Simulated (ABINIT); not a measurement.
# CaF2 (Fm-3m): how ε∞ follows the gap

The empty bands of CaF2 (Fm-3m) are shifted up rigidly by Δ, and ε∞ is computed for each shift.

Cell: a, b, c = 3.862, 3.862, 3.862 Å (primitive vectors), 3 atoms.

Method: ABINIT 10.8.3, LDA, independent particles, k-mesh 10×10×10, Lorentzian half width 0.04 eV.

Launch of the response step: `optic optic.abi`. The series took 47 s in all, its band step included, on 4 threads of Arm Neoverse V2 (shared host).

| Δ (eV) | ε∞ |
| --- | --- |
| 0.00 | ? |
| 0.40 | 2.269 |
| 0.80 | 2.233 |
| 1.20 | 2.199 |
| 1.60 | 2.168 |
| 2.00 | 2.138 |

With one effective transition at E₀ and fixed dipole strength, ε∞ − 1 = A/(E₀ + Δ), so 1/(ε∞ − 1) is linear in Δ.

Working, on the rows shown:

| x = Δ (eV) | y = 1/(ε∞ − 1) |
| --- | --- |
| 0.4 | 0.788022 |
| 0.8 | 0.81103 |
| 1.2 | 0.834028 |
| 1.6 | 0.856164 |
| 2 | 0.878735 |

Means: x̄ = 1.2, ȳ = 0.8336. Σ(x − x̄)(y − ȳ) = 0.09062, Σ(x − x̄)² = 1.6. Slope = 0.09062 / 1.6 = 0.05664; intercept = ȳ − slope · x̄ = 0.76563. Turned back into ε∞, the line misses the rows shown by at most 0.00062.

**Question.** Predict the last column of the withheld row from the fit.

**Answer.** At x = 0 the line gives y = 0.76563, that is 2.306. The run gave 2.307, so the extrapolation is off by 0.00088, 0.5 % of the range in the table.

Refitted with all rows, the slope is 0.05682 and the intercept 0.76536. These give E₀ = intercept/slope = 13.5 eV, far above the least direct gap of 7.21 eV: most of the screening comes from transitions well over the edge. Over the first step ε∞ falls by 4 % per eV. Excitons are left out and so are local fields; LDA gaps are as a rule too small. The values come from a sum over the points of one k-mesh and carry its error, which grows as the direct gap shrinks.
